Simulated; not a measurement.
# Debugging a many-body input for P2Ru (Pnnm)

A first try at the G0W0 gap of P2Ru (Pnnm), what the program said, and an input that works.

Program: an electronic-structure code. Level of theory: G0W0 on LDA, plane waves, PAW; PAW set soft_1. Results are calculated unless marked as measured.

**1. The structure**

The structure is orthorhombic, space group Pnnm (No. 58). Conventional cell: a = 5.117 Å, b = 5.891 Å, c = 2.871 Å, α = 90.00°, β = 90.00°, γ = 90.00°. P has 1 P at 2.23 Å and 3 Ru at 2.35 to 2.37 Å nearest. Nearest to Ru lie 6 P at 2.35 to 2.37 Å. Farther neighbours are not listed.

The cell and positions come from the Crystallography Open Database and are kept as given unless a step says otherwise.

**2. First try**

Input file input.yaml:

```yaml
crystal:
  lattice:
    - [5.1169, 0.0, 0.0]
    - [0.0, 5.8915, 0.0]
    - [0.0, 0.0, 2.8709]
  atoms:
    - { symbol: P, position: [0.1617, 0.3727, 0.0] }
    - { symbol: P, position: [0.8383, 0.6273, 0.0] }
    - { symbol: P, position: [0.6617, 0.1273, 0.5] }
    - { symbol: P, position: [0.3383, 0.8727, 0.5] }
    - { symbol: Ru, position: [0.0, 0.0, 0.0] }
    - { symbol: Ru, position: [0.5, 0.5, 0.5] }
kpoints:
  mp_grid: { grid: [2, 2, 4] }
hamiltonian:
  xc: lda
  pseudopotentials: { kind: paw, paw: { folder: soft_1 }, xc_functional: pbe }
scf:
  occupations: { method: fixed }
gw:
  n_empty_bands: 4
  ecut_chi: 40
  qp_bands: [v2, c2]
  qp_kpoints: band_edges
  screening: { model: contour_deformation }
```

Started as:

```
> dft run input.yaml --threads 2 --pin off --max-ram 92160MiB --backend cuda --events-out ev --progress --plain --runs-dir out --devices 1 --max-vram 13GiB
```

Numbers of over 12 decimals in the logs are rounded to 6 here.

Output:

```text
GPUs: using 1 of 1 available (devices: 1).
Engine: dft, x86_64-unknown-linux-gnu
Pseudopotentials: kind: paw
Pseudopotential: P, paw, valence charge 5, recommended cutoff 420 eV (normal), soft_1/P.paw
Pseudopotential: Ru, paw, valence charge 16, recommended cutoff 420 eV (normal), soft_1/Ru.paw
Functional definition: SPW92
  exchange = slater_x
  correlation = pw_c
device memory: the entry about to start is reckoned to put 0.8 GiB on a device that reports 41.5 GiB free (of which the cap on the GPU budget leaves the run 13.0 GiB)
GPU FFT provider: cuFFT
GPU libraries: cuBLAS 13.8.2, cuFFT 12.4.0, cuSOLVER 12.3.4
Crystal: 6 atoms, lattice volume = 86.547 Å³
Basis set: ecut = 420 eV, 1671 PW (Γ)
Bands: 32, of which v1, the nominal top of the filled ones, is band 26 counted from 1 (25 counted from 0)
Symmetry: 8 space group operations
Space group: Pnnm (ITA 58), of the structure as read, at distance tolerance 4.4e-5 Å
k-points: 12 of 16
Non-local potential: P, projectors of the file, l = 0: 2, l = 1: 2, l = 2: 1
Non-local potential: Ru, projectors of the file, l = 0: 3, l = 1: 2, l = 2: 2, l = 3: 1
PAW form: soft (Blöchl's): semilocal exchange-correlation on the pseudo side does not see the compensation charge
PAW frozen core: P, regenerated for the run's functional, and the local potential with it (the file was generated under x = pbe(κ = 0.804, μ = 0.219515), c = pbe(β = 0.066725))
PAW frozen core: Ru, regenerated for the run's functional, and the local potential with it (the file was generated under x = pbe(κ = 0.804, μ = 0.219515), c = pbe(β = 0.066725))
PAW one-centre angular grid: P, 110 points (default); XC on 64 Gauss nodes
PAW one-centre angular grid: Ru, 590 points (default); XC on 64 Gauss nodes
Initial density: superposition of atomic densities (chi_scale 0.1, normalization cell, long waves kept (reshape's long-wave potential 0.00 eV rms))
Initial wavefunctions: pseudopotential atomic-orbital guess
GPU buffer pool allocated for 28800 grid points (all kernels)
GPU transforms: local potential and band sums: pruned to the plane-wave sphere, on 36×40×20
Functional: x = slater, c = lda
SCF iter   1: F=—  HF=-14426.421621 eV  |F-HF|=—  |Δ(HF+E_count)|=         —  Δρ=9.63e-2  dr2=7.88e0  ethr=3.10e-3  ⟨swp⟩=4.7  Hψ=1572  notcnv=0  defer=44
preconditioner: auto → Resta (q_TF=auto, 2.506 Å⁻¹)  ε∞=10.1  [insulator: Δε(μ)=0.679 eV  Ē_g=7.928 eV  n_scr=22 (ndim 8)  ℏωp=23.9 eV  f_vac=0.000  ε∞_Penn≈10.1]
SCF iter   2: F=—  HF=-14424.931754 eV  |F-HF|=—  |Δ(HF+E_count)|=    1.49e0  Δρ=3.81e-2  dr2=1.27e0  ethr=3.10e-3  ⟨swp⟩=2.7  Hψ=827  notcnv=0  defer=47
SCF iter   3: F=—  HF=-14424.717927 eV  |F-HF|=—  |Δ(HF+E_count)|=   2.14e-1  Δρ=2.24e-2  dr2=2.83e-1  ethr=2.44e-3  ⟨swp⟩=1.9  Hψ=506  notcnv=0  defer=44
SCF iter   4: F=—  HF=-14424.624541 eV  |F-HF|=—  |Δ(HF+E_count)|=   9.34e-2  Δρ=2.02e-3  dr2=3.06e-3  ethr=5.44e-4  ⟨swp⟩=2.5  Hψ=587  notcnv=0  defer=48
SCF iter   5: F=—  HF=-14424.624199 eV  |F-HF|=—  |Δ(HF+E_count)|=   3.42e-4  Δρ=4.76e-4  dr2=1.90e-4  ethr=5.89e-6  ⟨swp⟩=2.4  Hψ=601  notcnv=0  defer=48
SCF iter   6: F=—  HF=-14424.624174 eV  |F-HF|=—  |Δ(HF+E_count)|=   2.52e-5  Δρ=9.14e-5  dr2=1.16e-5  ethr=3.65e-7  ⟨swp⟩=2.8  Hψ=693  notcnv=0  defer=48
SCF iter   7: F=—  HF=-14424.624173 eV  |F-HF|=—  |Δ(HF+E_count)|=   1.42e-6  Δρ=1.28e-5  dr2=1.09e-7  ethr=2.23e-8  ⟨swp⟩=2.2  Hψ=503  notcnv=0  defer=46
SCF iter   8: F=-14424.624173 eV  HF=-14424.624173 eV  |F-HF|=1.70e-9  |Δ(HF+E_count)|=   9.50e-9  Δρ=2.29e-6  dr2=4.84e-9  ethr=1.92e-10  ⟨swp⟩=11.4  Hψ=1746  notcnv=0
SCF 1 converged in 8 iterations: F = -14424.624173 eV  dr2 = 4.84e-9
[...]
device memory: the entry about to start is reckoned to put 0.9 GiB on a device that reports 41.4 GiB free (of which the cap on the GPU budget leaves the run 13.0 GiB)
NSCF: frozen V_eff on 12 k-points, pencils in batches of 32, up to order 128
[...]
Internal energy: -14424.624173 eV  (E = F + TS)
E sigma→0 (E₀):  -14424.624173 eV
Fermi energy:    13.594663 eV
--- Per-component energies (eV) ---
  E_band       = -258.448482
  E_kinetic    = 1208.432221
  E_local      = -4242.592807  (includes V_loc(G=0)·N_el)
  E_nonlocal   = 967.714695
  E_hartree    = 1551.620490
  E_xc         = -633.040359
  E_vxc        = -682.350095  (∫ρ·V_xc dr)
  E_paw        = -8881.535822  (= ΣΔE_a)
  E_vpaw       = -612.897019  (= ΣTr[D̂ρ^β])
  E_aug_tail   = 0.001114  (compensation charges beyond the density's cutoff)
  E_ewald      = -4396.836480
  E_core_change = 1.612775  (= ΣΔE_core)
  E_smearing   = -0.000000  (= −TS)
  E_closure    = -0.000000  (closes the sum)
  Σ components = -14424.624173   (vs F -14424.624173, Δ=0.00e0)
--- Band table (eV; the first three rows and the last of 12) ---
  k-point 0: bands = [... 22 lower, 12.3384, 12.7084, 13.0316, 13.2875, 15.1541, 16.6630, 17.0104, 17.5502, ... 2 higher]
  k-point 1: bands = [... 22 lower, 12.1704, 12.2348, 12.5198, 12.7025, 14.0259, 14.3799, 16.6738, 16.7652, ... 2 higher]
  k-point 2: bands = [... 22 lower, 12.4982, 12.4982, 12.6585, 12.6585, 14.7190, 14.7190, 16.6016, 16.6016, ... 2 higher]
  k-point 11: bands = [... 22 lower, 12.0212, 12.0212, 13.2983, 13.2983, 15.1041, 15.1041, 16.2749, 16.2749, ... 2 higher]
--- G₀W₀: contour deformation, 7 samples at zero and on the imaginary axis and 1 off it, 16 q-points, 4 empty bands' worth ---
  eigenvalues of the whole cell's RPA ε∞ on this k-mesh (on a slab, of 1 + 4πα/V) = 10.5252, 22.9618, 29.6428; static W/v taken at q = 0 is 0.046228
  gw.qp_kpoints: band_edges: 10 of 12 stored k-points solved, in 1 pass; an edge of the gap read off the rows below is read off those points alone
    valence top: of the k-points left out ik 3 came nearest to being solved in a further pass, in band 25 (counted from 1, as in the quasiparticle table): it holds the edge there only if its correction is more favourable than any solved in that band by at least 0.389 eV; those differ by 0.259 eV
    conduction bottom: of the k-points left out ik 8 came nearest to being solved in a further pass, in band 27 (counted from 1, as in the quasiparticle table): it holds the edge there only if its correction is more favourable than any solved in that band by at least 1.582 eV; those differ by 1.251 eV
  `?` marks the rows in doubt; gw_qp.tsv's column doubts and the gw_qp event give each row's grounds
    ik  band        ε_KS         Σx   Σc(E_QP)       V_xc       Z   E_QP_lin       E_QP  E_QP is
     0    25     13.0316   -27.0698     4.5722   -23.8324  0.6647    14.3066    14.3665  root
     0    26     13.2875   -27.6619     4.5231   -24.4406  0.6696    14.5396    14.5893  root
     0    27     15.1541   -10.8676    -2.3901   -15.0882  0.7486    17.0543    16.9846  root
     0    28     16.6630   -10.4612    -2.8249   -15.5617  0.7410    18.9917    18.9386  root
     1    25     12.5198   -20.5399     3.4152   -18.6187  0.7272    13.9548    14.0139  root
     1    26     12.7025   -19.5161     3.3853   -17.4115  0.7294    13.9381    13.9832  root
     1    27     14.0259   -17.9155    -2.0144   -21.6257  0.7144    15.8174    15.7216  root
     1    28     14.3799   -13.8774    -2.4337   -18.1703  0.7427    16.3258    16.2391  root
     2    25     12.6585   -22.5847     3.7814   -20.1192  0.7111    13.9309    13.9744  root
     2    26     12.6585   -22.5847     3.7814   -20.1192  0.7111    13.9309    13.9744  root
     2    27     14.7190   -17.9143    -3.0242   -22.7758  0.6933    16.6043    16.5564  root
     2    28     14.7190   -17.9143    -3.0242   -22.7758  0.6933    16.6043    16.5564  root
     4    25     13.3217   -21.4883     3.3043   -19.5067  0.7294    14.6114    14.6444  root
     4    26     13.3217   -21.4883     3.3043   -19.5067  0.7294    14.6114    14.6444  root
[...]
9    27     16.1722   -16.8002    -2.4178   -21.9315  0.8155    19.0620    18.8857  root ?
     9    28     16.1722   -16.8002    -2.4178   -21.9315  0.8155    19.0620    18.8857  root ?
[...]
10    26     13.1284   -21.9486     3.5751   -19.6803  0.7161    14.3920    14.4352  root
    10    27     14.7482   -15.3386    -2.5151   -19.8519  0.7462    16.8646    16.7464  root ?
    10    28     14.7482   -15.3386    -2.5151   -19.8519  0.7462    16.8646    16.7464  root ?
    11    25     13.2983   -19.1223     3.1441   -17.2186  0.7517    14.5050    14.5388  root
    11    26     13.2983   -19.1223     3.1441   -17.2186  0.7517    14.5050    14.5388  root
    11    27     15.1041   -18.8150    -3.2363   -23.9204  0.6885    17.0361    16.9732  root
    11    28     15.1041   -18.8150    -3.2363   -23.9204  0.6885    17.0361    16.9732  root
[key lines of the parts left out:]
SCF converged after 8 iterations
Free energy (F): -14424.624173 eV
```

Wall time 4.1 s (1 × NVIDIA H100 80GB HBM3 (shared by 6 runs) with 2 threads of AMD EPYC 7R13 (Zen 3), shared host); peak memory 1 GiB; 4.7 s of CPU time.

Q: What is the fault?

The run ended normally, though the input holds a fault or crude settings.

The fault: four empty bands in G0W0. The sums over empty states are cut off almost at the gap, so screening and correlation are far from complete.

It printed a gap of 0.89 eV, which is an artefact of the settings.

**3. A better input**

Now the one-shot GW correction: screening in the RPA, then the self-energy of the levels asked for. This step takes PAW set soft_1 files.

input.yaml, as its differences from that of step 2:

```diff
@@ -13,3 +13,3 @@
 kpoints:
-  mp_grid: { grid: [2, 2, 4] }
+  mp_grid: { grid: [4, 4, 6] }
 hamiltonian:
@@ -20,4 +20,4 @@
 gw:
-  n_empty_bands: 4
-  ecut_chi: 40
+  n_empty_bands: 258
+  ecut_chi: 120
   qp_bands: [v2, c2]
```

Output:

```text
GPUs: using 1 of 1 available (devices: 1).
[...]
GPU FFT provider: cuFFT
GPU libraries: cuBLAS 13.8.2, cuFFT 12.4.0, cuSOLVER 12.3.4
Crystal: 6 atoms, lattice volume = 86.547 Å³
Basis set: ecut = 420 eV, 1671 PW (Γ)
Bands: 32, of which v1, the nominal top of the filled ones, is band 26 counted from 1 (25 counted from 0)
Symmetry: 8 space group operations
[...]
k-points: 36 of 96
[...]
GPU buffer pool allocated for 28800 grid points (all kernels)
[...]
SCF iter   1: F=—  HF=-14426.516158 eV  |F-HF|=—  |Δ(HF+E_count)|=         —  Δρ=9.56e-2  dr2=7.77e0  ethr=3.10e-3  ⟨swp⟩=4.9  Hψ=4795  notcnv=0  defer=134
[...]
SCF iter   8: F=-14424.761857 eV  HF=-14424.761857 eV  |F-HF|=6.77e-10  |Δ(HF+E_count)|=   1.14e-8  Δρ=2.37e-6  dr2=4.03e-9  ethr=1.92e-10  ⟨swp⟩=11.2  Hψ=5081  notcnv=0
SCF 1 converged in 8 iterations: F = -14424.761857 eV  dr2 = 4.03e-9
[...]
0    25     13.0479   -26.8734     3.4371   -23.8110  0.7204    13.4197    13.4226  root
     0    26     13.3120   -27.4783     3.4408   -24.4309  0.7230    13.7026    13.7055  root
     0    27     15.1508   -11.1308    -3.6969   -15.0898  0.7647    15.4138    15.4128  root
     0    28     16.6615   -10.5999    -4.6385   -15.5661  0.7521    16.9897    16.9891  root
     1    25     12.4346   -24.0391     2.6527   -21.7196  0.7238    12.7651    12.7679  root
     1    26     12.9026   -25.3737     3.2485   -22.4165  0.7226    13.1919    13.1939  root
     1    27     14.1310   -15.9625    -2.9121   -19.3282  0.7545    14.5867    14.5847  root
     1    28     15.0057   -12.0701    -3.8520   -16.2668  0.7613    15.3522    15.3504  root
[...]
35    25     13.2976   -18.8233     1.5647   -17.2328  0.7640    13.2718    13.2718  root
    35    26     13.2976   -18.8233     1.5647   -17.2328  0.7640    13.2718    13.2718  root
    35    27     15.1270   -19.0132    -4.1993   -23.9160  0.7284    15.8435    15.8305  root
    35    28     15.1270   -19.0132    -4.1993   -23.9160  0.7284    15.8435    15.8305  root
[key lines of the parts left out:]
SCF converged after 8 iterations
Free energy (F): -14424.761857 eV
Fermi energy:    13.589279 eV
```

Wall time 55 s (1 × NVIDIA H100 80GB HBM3 (shared by 6 runs) with 2 threads); peak memory 1.8 GiB; 95 s of CPU time.

This step gave:

```yaml
bands_summed: 284
rpa_eps_infinity_on_this_mesh_eigenvalues: 17.24, 21.33, 22.20
plane_waves_in_the_screening_matrix: 267
q_points_in_the_mesh: 96
g0w0_gap_on_the_mesh: 0.8792 eV
k_of_the_valence_top: 0, 0, 0
k_of_the_conduction_bottom: 0, 0, 0.1667
starting_gap_on_the_mesh: 0.5418 eV
z_at_the_valence_top: 0.7230
z_at_the_conduction_bottom: 0.7545
least_direct_g0w0_gap_on_the_computed_points: 1.347 eV
```

The gap on the mesh goes from 0.54 eV to 0.88 eV, a correction of +0.34 eV, though a band edge has moved to another state.

**4. Summary of results**

| Item | Value |
| --- | --- |
| first try | converged after 4.1 s |
| better run | G0W0 gap on the mesh 0.88 eV (4×4×6 mesh, 258 empty bands, screening to 120 eV, PAW set soft_1 files) |

**Reading.** The second run differs in: mesh, empty bands and screening cutoff (eV). Bands and cutoff are finite, so the gap is not at the basis limit. The miss can reach some tenths of an eV and take either sign; the mesh is an error of its own. The 4×4×6 mesh is coarse for this cell (its supercell is 17 Å along the shortest edge). The RPA ε∞ on it, from the LDA start, is 17.24, 21.33 and 22.20; such meshes misread the long-range screening, most where the gap is narrow. The runs have no spin polarisation. For a closed low-spin shell that is the natural state; where a d or f shell is open it is a constraint, and the gap is then not the crystal's own. With d states at the gap, one-shot GW leans hard on its start. The many-body steps are scalar-relativistic: spin-orbit coupling is not in them.

[Paths, hosts, dates, memory and timing lines, banners, echoed tables and standing remarks are left out of the program output.]

[Logs are printed without paths, hosts, clocks, repeated set-up lines and the standing remarks that a program may print on its own settings, such as how far it seeks lower states.]

[Runs of the session that timed out or met a known fault of the program may be left out.]

[Cells called generated may have been cut or substituted from an entry of the Crystallography Open Database or the Materials Project.]

[Hosts, paths, dates, database ids (printed as entryN), source tags and the programs' standing remarks are cut or masked in the printed files.]
